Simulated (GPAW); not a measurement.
# Core-hole calculation of the C K edge in C on a Si site in HfSi2, part 2 of 3

Aim: near-edge spectra at the defect, next to it and farther off in C on a Si site in HfSi2.

GPAW 26.7.0; X-ray absorption from dipole matrix elements to empty bands, plane-wave PAW PBE.

So far. Step 3 (Ground state of the crystal): The mesh shows no gap, so the system is treated as a metal and the core electron is put at the Fermi level (neutral cell).

### Step 5. Spectrum with XCH, C atom 9

The holes are 7.3 Å apart. In GPAW the data set carries the hole's charge, so charge=0 means a charged cell and charge=-1 a neutral one. The excited electron is kept in the cell, where it fills the lowest empty states and screens the hole. After the field has converged, empty bands are computed with the density fixed and the dipole matrix elements are summed.

The absorber has 2 Si at 2.07 Å and 1 Hf at 2.38 Å (distorted pyramidal; the defect atom itself).

The input, xas.py:

```python
import numpy as np
from ase import Atoms
from ase.parallel import parprint, paropen
from gpaw import GPAW, PW, FermiDirac, Mixer, MixerDif, setup_paths
from gpaw.test import gen
setup_paths.insert(0, '.')
gen('C', name='fch1s', xcname='PBE', corehole=(1, 0, 1), write_xml=True)
from gpaw.mpi import world
world.barrier()

atoms = Atoms('Hf8CSi15',
    cell=[[-7.344, 0, 0],
     [1.836, -7.285, 0],
     [3.672, 0, 7.282]],
    scaled_positions=[[0.623682, 0.2154301, 0.1250046],
     [0.8650407, 0.2115977, 0.6212088],
     [0.1113235, 0.2193919, 0.1250004],
     [0.3688354, 0.2115995, 0.6287955],
     [0.1318273, 0.7850473, 0.3672401],
     [0.3879392, 0.7894084, 0.8738087],
     [0.6391284, 0.7894086, 0.376191],
     [0.889589, 0.7850586, 0.882751],
     [0.8674627, 0.4909787, 0.1250134],
     [0.1845791, 0.4994926, 0.6231707],
     [0.4297621, 0.5009282, 0.1249996],
     [0.6864055, 0.499494, 0.6268339],
     [0.823147, 0.5022011, 0.3567747],
     [0.0671543, 0.5018719, 0.869571],
     [0.3225815, 0.5018697, 0.380429],
     [0.591399, 0.5022064, 0.8932474],
     [0.7867056, 0.8943774, 0.1249988],
     [0.039367, 0.8893617, 0.6265391],
     [0.2887062, 0.8918902, 0.1249993],
     [0.5378215, 0.8893629, 0.6234577],
     [0.9677471, 0.1057871, 0.3775855],
     [0.2136108, 0.1091797, 0.8774376],
     [0.4611691, 0.1091785, 0.3725639],
     [0.715161, 0.1057889, 0.8724169]],
    pbc=True)
atoms.calc = calc = GPAW(legacy_gpaw=True, mode=PW(400, force_complex_dtype=True), xc='PBE', setups={8: 'fch1s'},
    kpts={'size': (3, 2, 3), 'gamma': True}, occupations=FermiDirac(0.1),
    charge=-1, mixer=Mixer(0.1, 5, 50), maxiter=150,
    convergence={'density': 0.0001, 'eigenstates': 1e-6}, txt='scf.txt')
energy = atoms.get_potential_energy() + calc.get_reference_energy()
ef = calc.get_fermi_level()
out = dict(energy=energy, fermi=ef, forces=atoms.get_forces().tolist())
parprint(f'all-electron energy {energy:.4f} eV, Fermi level {ef:.4f} eV')
ev = np.array([[calc.get_eigenvalues(k, s) for k in range(len(calc.get_ibz_k_points()))] for s in range(calc.get_number_of_spins())])
out['homo'], out['lumo'], out['counts'] = ev[ev < ef].max(), ev[ev > ef].min(), sorted(set((ev < ef).sum((0, 2)).tolist()))
out['filled'] = (ev[:, 0] < ef).sum(1).tolist()

from ase.units import Ha
from gpaw.xas import dipole_matrix_elements
nb = int(calc.get_number_of_electrons() / 2) + 222
top, nb = nb, nb + 8 + nb // 12
nscf = calc.fixed_density(kpts={'size': (3, 3, 3), 'gamma': True}, nbands=nb,
    convergence={'bands': top, 'eigenstates': 5e-3}, maxiter=60, txt='nscf.txt')
cell = atoms.cell.array
ops = [cell.T @ U.T @ np.linalg.inv(cell.T) for U in nscf.wfs.kd.symmetry.op_scc]
E = np.arange(-6, 28, 0.1)
fwhm = np.interp(E, [4, 25], [0.9, 3.5])
Y, X, zero, highest = 0, 0, 1e9, 1e9
for spin in range(nscf.get_number_of_spins()):
    wfs = nscf.wfs
    mine = wfs.bd.get_slice()  # this rank's bands
    A = dipole_matrix_elements(wfs.setups[8])
    eps = np.zeros((wfs.kd.nibzkpts, nb))
    d = np.zeros((3, A.shape[1], wfs.kd.nibzkpts, nb), complex)
    for kpt in wfs.kpt_u:
        if kpt.s == spin and 8 in kpt.P_ani:
            eps[kpt.k, mine] = kpt.eps_n * Ha
            d[:, :, kpt.k, mine] = (kpt.weight * wfs.nspins / 2) ** 0.5 * np.inner(A, kpt.P_ani[8])
    world.sum(eps)
    world.sum(d)
    T = np.einsum('amkn,bmkn->abkn', d, d.conj()).real
    T = sum(np.einsum('ai,ijkn,bj->abkn', R, T, R) for R in ops) / len(ops)
    empty = eps > ef
    zero, highest = min(zero, eps[empty].min()), min(highest, eps[:, top - 1].min())
    lines = [(eps, T, empty)] if spin == 0 else lines + [(eps, T, empty)]
for eps, T, empty in lines:
    f = np.einsum('aakn->akn', T).reshape(3, -1)
    x = eps.ravel() - zero
    w = np.interp(x, E, fwhm) / 2.35482
    g = np.exp(-0.5 * ((E[:, None] - x) / w) ** 2) / (w * (2 * np.pi) ** 0.5)
    Y = Y + (f * empty.ravel()) @ g.T
    X = X + (f * ~empty.ravel()) @ g.T
out.update(E=E.round(2).tolist(), xas=Y.tolist(), xes=X.tolist(), zero=zero, valid=highest - zero, nk=len(eps), nb=nb)
for i in range(0, len(E), 10):
    parprint(f'{E[i]:7.2f}', *(f'{v:10.3e}' for v in Y[:, i]))
import json
with paropen('out.json', 'w') as f:
    json.dump(out, f)
```

On the command line:

```
$ OMP_NUM_THREADS=1 mpirun -n 4 gpaw python xas.py
```

Numbers of over 12 decimals in the logs are rounded to 6 here.

Output:

```text
Input parameters:
  charge: -1
  convergence: {density: 0.0001,
                eigenstates: 1e-06}
  kpts: {gamma: True,
         size: (3, 2, 3)}
  maxiter: 150
  mixer: {backend: pulay,
          beta: 0.1,
          method: separate,
          nmaxold: 5,
          weight: 50}
  mode: {ecut: 400.0,
         force_complex_dtype: True,
         name: pw}
  occupations: {fixmagmom: False,
                name: fermi-dirac,
                width: 0.1}
  setups: {8: fch1s}
  xc: PBE

Initialize ...

[... PAW data sets ...]

Reference energy: -3398107.342190  # eV

Spin-paired calculation

[... convergence settings ...]
Symmetries present (total): 1
  [... symmetry matrices ...]

18 k-points: 3 x 2 x 3 Monkhorst-Pack grid + [0.000000,1/4,0.000000]
10 k-points in the irreducible part of the Brillouin zone
       k-points in crystal coordinates                weights
   0:     0.00000000    0.00000000    0.00000000          1/18
   1:     0.00000000    0.00000000    0.33333333          2/18
   2:     0.00000000    0.50000000    0.00000000          1/18
   3:     0.00000000    0.50000000    0.33333333          2/18
   4:     0.33333333    0.00000000   -0.33333333          2/18
   5:     0.33333333    0.00000000    0.00000000          2/18
   6:     0.33333333    0.00000000    0.33333333          2/18
   7:     0.33333333    0.50000000   -0.33333333          2/18
   8:     0.33333333    0.50000000    0.00000000          2/18
   9:     0.33333333    0.50000000    0.33333333          2/18

Wave functions: Plane wave expansion
  Cutoff energy: 400.000 eV
  Number of coefficients (min, max): 7054, 7093
  Pulay-stress correction: 0.000000 eV/Ang^3 (de/decut=0.000000)
  Using FFTW library
  Wavefunction extrapolation:
    Improved wavefunction reuse through dual PAW basis

Occupation numbers: Fermi-Dirac:
  width: 0.1000  # eV

Eigensolver
   Davidson(niter=2)

Densities:
  Coarse grid: 35*35*40 grid
  Fine grid: 70*70*80 grid
  Total Charge: 0.000000

Density mixing:
  Method: separate
  Backend: pulay
  Linear mixing parameter: 0.1
  old densities: 5
  Width of damping distribution: 1.1
  Damping of long wavelength oscillations: 50

[... Hamiltonian set-up ...]
Number of atoms: 24
Number of atomic orbitals: 168
Number of bands in calculation: 101
Number of valence electrons: 161
Bands to converge: occupied

... initialized

Initializing position-dependent things.

Density initialized from atomic densities
Creating initial wave functions:
  101 bands from LCAO basis set

                    Si       Si

                      Si       Si
               HfHf     HHf
           Si     SiSi     Si

             Si     SiSi     Si
               Hf       Hf
          C     Hf       Hf
                  Si
            Si      Si

Atomic positions and initial magnetic moments

Positions:
   0 Hf    -3.725774   -1.569408    0.910283    ( 0.0000,  0.0000,  0.0000)
   1 Hf    -3.683287   -1.541489    4.523642    ( 0.0000,  0.0000,  0.0000)
   2 Hf     0.044245   -1.598270    0.910253    ( 0.0000,  0.0000,  0.0000)
   3 Hf    -0.011293   -1.541502    4.578889    ( 0.0000,  0.0000,  0.0000)
   4 Hf     1.821713   -5.719070    2.674242    ( 0.0000,  0.0000,  0.0000)
   5 Hf     1.808954   -5.750840    6.363075    ( 0.0000,  0.0000,  0.0000)
   6 Hf    -1.863031   -5.750842    2.739423    ( 0.0000,  0.0000,  0.0000)
[...]
21 Si     1.853647   -0.795374    6.389501    ( 0.0000,  0.0000,  0.0000)
  22 Si    -1.818320   -0.795365    2.713010    ( 0.0000,  0.0000,  0.0000)
  23 Si    -1.854399   -0.770672    6.352940    ( 0.0000,  0.0000,  0.0000)

Unit cell:
           periodic     x           y           z      points  spacing
  1. axis:    yes   -7.344000    0.000000    0.000000    35     0.1828
  2. axis:    yes    1.836000   -7.285000    0.000000    35     0.2081
  3. axis:    yes    3.672000    0.000000    7.282000    40     0.1821

  Lengths:   7.344000   7.512797   8.155434
  Angles:   83.682729 116.759849 104.145375

Effective grid spacing dv^(1/3) = 0.1996

iter:   1  -197.476395
iter:   2  -180.669201   -0.60  -1.04
iter:   3  -175.266801   -0.71  -1.15
iter:   4  -175.082124   -1.69  -1.26
iter:   5  -175.009338   -1.35  -1.33
iter:   6  -175.195546   -1.56  -1.58
iter:   7  -175.091176   -2.38  -1.95
iter:   8  -175.057203   -2.30  -2.25
iter:   9  -175.033582c  -3.12  -2.43
iter:  10  -175.027288c  -3.23  -2.58
iter:  11  -175.029865c  -3.44  -2.74
iter:  12  -175.026709c  -4.18  -2.80
iter:  13  -175.026322c  -4.59  -3.06
iter:  14  -175.026297c  -5.14  -3.26
iter:  15  -175.026215c  -5.12  -3.63
iter:  16  -175.026232c  -6.69c -3.83
iter:  17  -175.026231c  -6.51c -3.97
iter:  18  -175.026205c  -6.35c -4.19c

Converged after 18 iterations.

Dipole moment: (9.667883, 0.241037, 4.225821) |e|*Ang

Energy contributions relative to reference atoms: (reference = -3398107.342190)

Kinetic:       +175.903494
Potential:     -153.712078
External:        +0.000000
XC:            -193.045235
Entropy (-ST):   -0.278065
Local:           -4.033353
SIC:             +0.000000
--------------------------
Free energy:   -175.165237
Extrapolated:  -175.026205

Showing only first 2 kpts
 Kpt  Band  Eigenvalues  Occupancy
  0    78      9.59176    1.95359
  0    79      9.88930    1.36468
  0    80      9.94914    1.08289
  0    81     10.14712    0.28039

  1    78      9.53829    1.97255
  1    79      9.65624    1.91338
  1    80      9.74718    1.79793
[...]
Fermi level: 9.96576

No gap
No difference between direct/indirect transitions

Forces in eV/Ang:
  0 Hf   -0.04897   -0.01369   -0.00004
  1 Hf    0.02381   -0.01424   -0.10235
  2 Hf   -0.06263    0.02407    0.00002
  3 Hf    0.02382   -0.01425    0.10231
  4 Hf   -0.12175   -0.29436    0.04194
  5 Hf   -0.20995   -0.02264    0.04719
  6 Hf   -0.21000   -0.02255   -0.04719
[...]
21 Si   -0.00419   -0.02883    0.02726
 22 Si   -0.00429   -0.02883   -0.02725
 23 Si    0.00859   -0.02102    0.01398
Scalar-relativistic atomic PBE calculation for C (Carbon, Z=6)
Core hole in 1s state (1s occupation: 1.0)
300 radial gridpoints.
|------------------------------------------------|
|------------------------------------------------|
[... the atom generator's iteration count ...]

Energy contributions:
-------------------------
Kinetic:      +26.485384
XC:            -3.485579
Potential:    -49.578981
-------------------------
Total:        -26.579177

state      eigenvalue         ekin         rmax
-----------------------------------------------
1s^1.0 :   -12.360196    17.354082        0.168
2s^2.0 :    -1.099219     2.380344        1.061
2p^2.0 :    -0.784094     2.185307        0.924
-----------------------------------------------
(units: Bohr and Hartree)

Generating PAW setup
Kinetic energy of the core from tauc = 17.362309
Cutoffs:
rc(s)=1.200
rc(p)=1.200
rc(d)=1.200
rc(vbar)=1.080
rc(comp)=1.200
rc(nct)=1.200

Kinetic energy of the core states: 17.354082
Charge: 1.0
Core electrons: 1.0
Valence electrons: 4.0
Pseudo-core charge: 0.009353
Shape function alpha=6.944
Pseudo-electron charge 3.959458
state    eigenvalue         norm
--------------------------------
2s(2) :    -1.099219     1.082315
*s    :    -0.099219
2p(2) :    -0.784094     0.892738
*p    :     0.215906
*d    :     0.000000
--------------------------------

Diagonalizing with gridspacing h=0.050

state   all-electron     PAW
-------------------------------
2s:      -1.099219    -1.100079
2p:      -0.784094    -0.785584
*d:                   -0.070724
*f:                   -0.014625
-------------------------------
all-electron energy -3398282.3684 eV, Fermi level 9.9658 eV
[...]
25.00  1.624e-04  1.481e-04  1.343e-04
  26.00  1.568e-04  1.417e-04  1.465e-04
  27.00  1.465e-04  1.319e-04  1.591e-04
```

Wall time 8.8 min (4 MPI ranks of Arm Neoverse N1, shared host); peak memory 0.68 GiB; 35 min of CPU time.

The C K spectrum, C atom 9, excited-electron core hole (neutral cell) (energy from the lowest empty level; intensity scaled to a mean of 1 over the first 20 eV):

```
E (eV)  isotropic  ε ∥ x  ε ∥ y  ε ∥ z
 -2.00       0.00   0.00   0.00   0.00
 -1.25       0.00   0.00   0.00   0.00
 -0.50       0.21   0.31   0.07   0.24
  0.25       1.24   1.69   0.58   1.44
  1.00       1.59   1.96   1.27   1.54
  1.75       1.84   1.79   1.67   2.05
  2.50       1.46   1.24   1.47   1.69
  3.25       1.59   1.21   1.64   1.90
  4.00       1.62   1.26   1.97   1.63
  4.75       1.54   1.17   2.28   1.18
  5.50       1.39   1.16   1.88   1.14
  6.25       1.14   1.09   1.10   1.23
  7.00       1.06   1.05   0.80   1.34
  7.75       1.06   0.98   0.77   1.42
  8.50       0.92   0.89   0.75   1.10
  9.25       0.82   0.83   0.69   0.93
 10.00       0.69   0.71   0.65   0.71
 10.75       0.61   0.61   0.66   0.56
 11.50       0.62   0.61   0.69   0.57
 12.25       0.68   0.67   0.73   0.65
 13.00       0.71   0.73   0.68   0.74
 13.75       0.73   0.77   0.56   0.85
 14.50       0.75   0.81   0.50   0.94
 15.25       0.77   0.84   0.52   0.95
 16.00       0.76   0.83   0.58   0.88
 16.75       0.72   0.75   0.61   0.79
 17.50       0.68   0.65   0.63   0.76
 18.25       0.67   0.60   0.62   0.78
 19.00       0.66   0.62   0.60   0.76
 19.75       0.64   0.64   0.58   0.70
 20.50       0.61   0.63   0.58   0.61
 21.25       0.58   0.61   0.59   0.54
 22.00       0.57   0.59   0.61   0.52
 22.75       0.58   0.59   0.62   0.52
 23.50       0.58   0.61   0.62   0.52
 24.25       0.59   0.64   0.60   0.52
 25.00       0.59   0.64   0.58   0.53
 25.75       0.59   0.63   0.57   0.56
 26.50       0.58   0.60   0.54   0.61
```

Main maxima below 24 eV (height): 1.6 eV (1.87), 3.7 eV (1.65) and 15.4 eV (0.77). A K edge sees empty p states; the first features are C p mixed into the empty d states of the Hf neighbours, and the broad ones above probably into the cations' higher empty bands.

The total-energy difference is 289.62 eV. One term is added: -6.71 eV, since the hole is spin-paired here and a spin-polarised one costs that much less in the free atom (computed apart). The photon energy is then 282.91 eV. The functional leaves an error of a few eV in such absolute values.

### Step 6. Cell without a hole, the energy reference

The absorbing element, whose data set is made anew, changes for the next run, so it gets a reference energy of its own.

The input, scf.py:

```python
import numpy as np
from ase import Atoms
from ase.parallel import parprint, paropen
from gpaw import GPAW, PW, FermiDirac, Mixer, MixerDif, setup_paths
from gpaw.test import gen
setup_paths.insert(0, '.')
gen('Si', name='nch1s', xcname='PBE', corehole=(1, 0, 0), write_xml=True)
from gpaw.mpi import world
world.barrier()

atoms = Atoms('Hf8CSi15',
    cell=[[-7.344, 0, 0],
     [1.836, -7.285, 0],
     [3.672, 0, 7.282]],
    scaled_positions=[[0.623682, 0.2154301, 0.1250046],
     [0.8650407, 0.2115977, 0.6212088],
     [0.1113235, 0.2193919, 0.1250004],
     [0.3688354, 0.2115995, 0.6287955],
     [0.1318273, 0.7850473, 0.3672401],
     [0.3879392, 0.7894084, 0.8738087],
     [0.6391284, 0.7894086, 0.376191],
     [0.889589, 0.7850586, 0.882751],
     [0.8674627, 0.4909787, 0.1250134],
     [0.1845791, 0.4994926, 0.6231707],
     [0.4297621, 0.5009282, 0.1249996],
     [0.6864055, 0.499494, 0.6268339],
     [0.823147, 0.5022011, 0.3567747],
     [0.0671543, 0.5018719, 0.869571],
     [0.3225815, 0.5018697, 0.380429],
     [0.591399, 0.5022064, 0.8932474],
     [0.7867056, 0.8943774, 0.1249988],
     [0.039367, 0.8893617, 0.6265391],
     [0.2887062, 0.8918902, 0.1249993],
     [0.5378215, 0.8893629, 0.6234577],
     [0.9677471, 0.1057871, 0.3775855],
     [0.2136108, 0.1091797, 0.8774376],
     [0.4611691, 0.1091785, 0.3725639],
     [0.715161, 0.1057889, 0.8724169]],
    pbc=True)
atoms.calc = calc = GPAW(legacy_gpaw=True, mode=PW(400, force_complex_dtype=True), xc='PBE', setups={12: 'nch1s'},
    kpts={'size': (3, 2, 3), 'gamma': True}, occupations=FermiDirac(0.1),
    charge=0, mixer=Mixer(0.1, 5, 50), maxiter=150,
    convergence={'density': 0.0001, 'eigenstates': 1e-6}, txt='scf.txt')
energy = atoms.get_potential_energy() + calc.get_reference_energy()
ef = calc.get_fermi_level()
out = dict(energy=energy, fermi=ef, forces=atoms.get_forces().tolist())
parprint(f'all-electron energy {energy:.4f} eV, Fermi level {ef:.4f} eV')
ev = np.array([[calc.get_eigenvalues(k, s) for k in range(len(calc.get_ibz_k_points()))] for s in range(calc.get_number_of_spins())])
out['homo'], out['lumo'], out['counts'] = ev[ev < ef].max(), ev[ev > ef].min(), sorted(set((ev < ef).sum((0, 2)).tolist()))
out['filled'] = (ev[:, 0] < ef).sum(1).tolist()
import json
with paropen('out.json', 'w') as f:
    json.dump(out, f)
```

On the command line:

```
$ OMP_NUM_THREADS=1 mpirun -n 4 gpaw python scf.py
```

Output:

```text
Input parameters:
  convergence: {density: 0.0001,
                eigenstates: 1e-06}
  kpts: {gamma: True,
         size: (3, 2, 3)}
  maxiter: 150
  mixer: {backend: pulay,
          beta: 0.1,
          method: separate,
          nmaxold: 5,
          weight: 50}
  mode: {ecut: 400.0,
         force_complex_dtype: True,
         name: pw}
  occupations: {fixmagmom: False,
                name: fermi-dirac,
[...]
3s(2) :    -0.397334     1.109262
*s    :     0.602666
3p(2) :    -0.149969     1.005769
*p    :     0.850031
*d    :     0.000000
--------------------------------

Diagonalizing with gridspacing h=0.050

state   all-electron     PAW
-------------------------------
3s:      -0.397334    -0.397486
3p:      -0.149969    -0.150100
*d:                    0.031888
*f:                    0.068154
-------------------------------
all-electron energy -3398571.9862 eV, Fermi level 9.9808 eV
[key lines of the parts left out:]
Converged after 17 iterations.
Dipole moment: (9.166219, 0.227265, 3.923781) |e|*Ang
Free energy:   -160.394974
Fermi level: 9.98075
```

It took 2.3 min on 4 MPI ranks; peak memory 0.33 GiB; 9.1 min of CPU time.

Reference energy: -3398571.986 eV with the cores included.

[end of part 2 of 3]

[Banner, clock and machine lines of the logs are left out without a mark of their own.]

[Logs are printed without paths, hosts, clocks, repeated set-up lines and the standing remarks that a program may print on its own settings, such as how far it seeks lower states.]

[Hosts, paths, dates, database ids (printed as entryN), source tags and the programs' standing remarks are cut or masked in the printed files.]

[Lists of maxima count a maximum above −3 eV only where it reaches 4 % of the highest in the window and stands out from its surroundings by 2 % of it (1.5 % where it reaches 55 %); shoulders and weaker maxima are passed over, and of the rest the first, up to two pre-edge ones and the few strongest are named.]
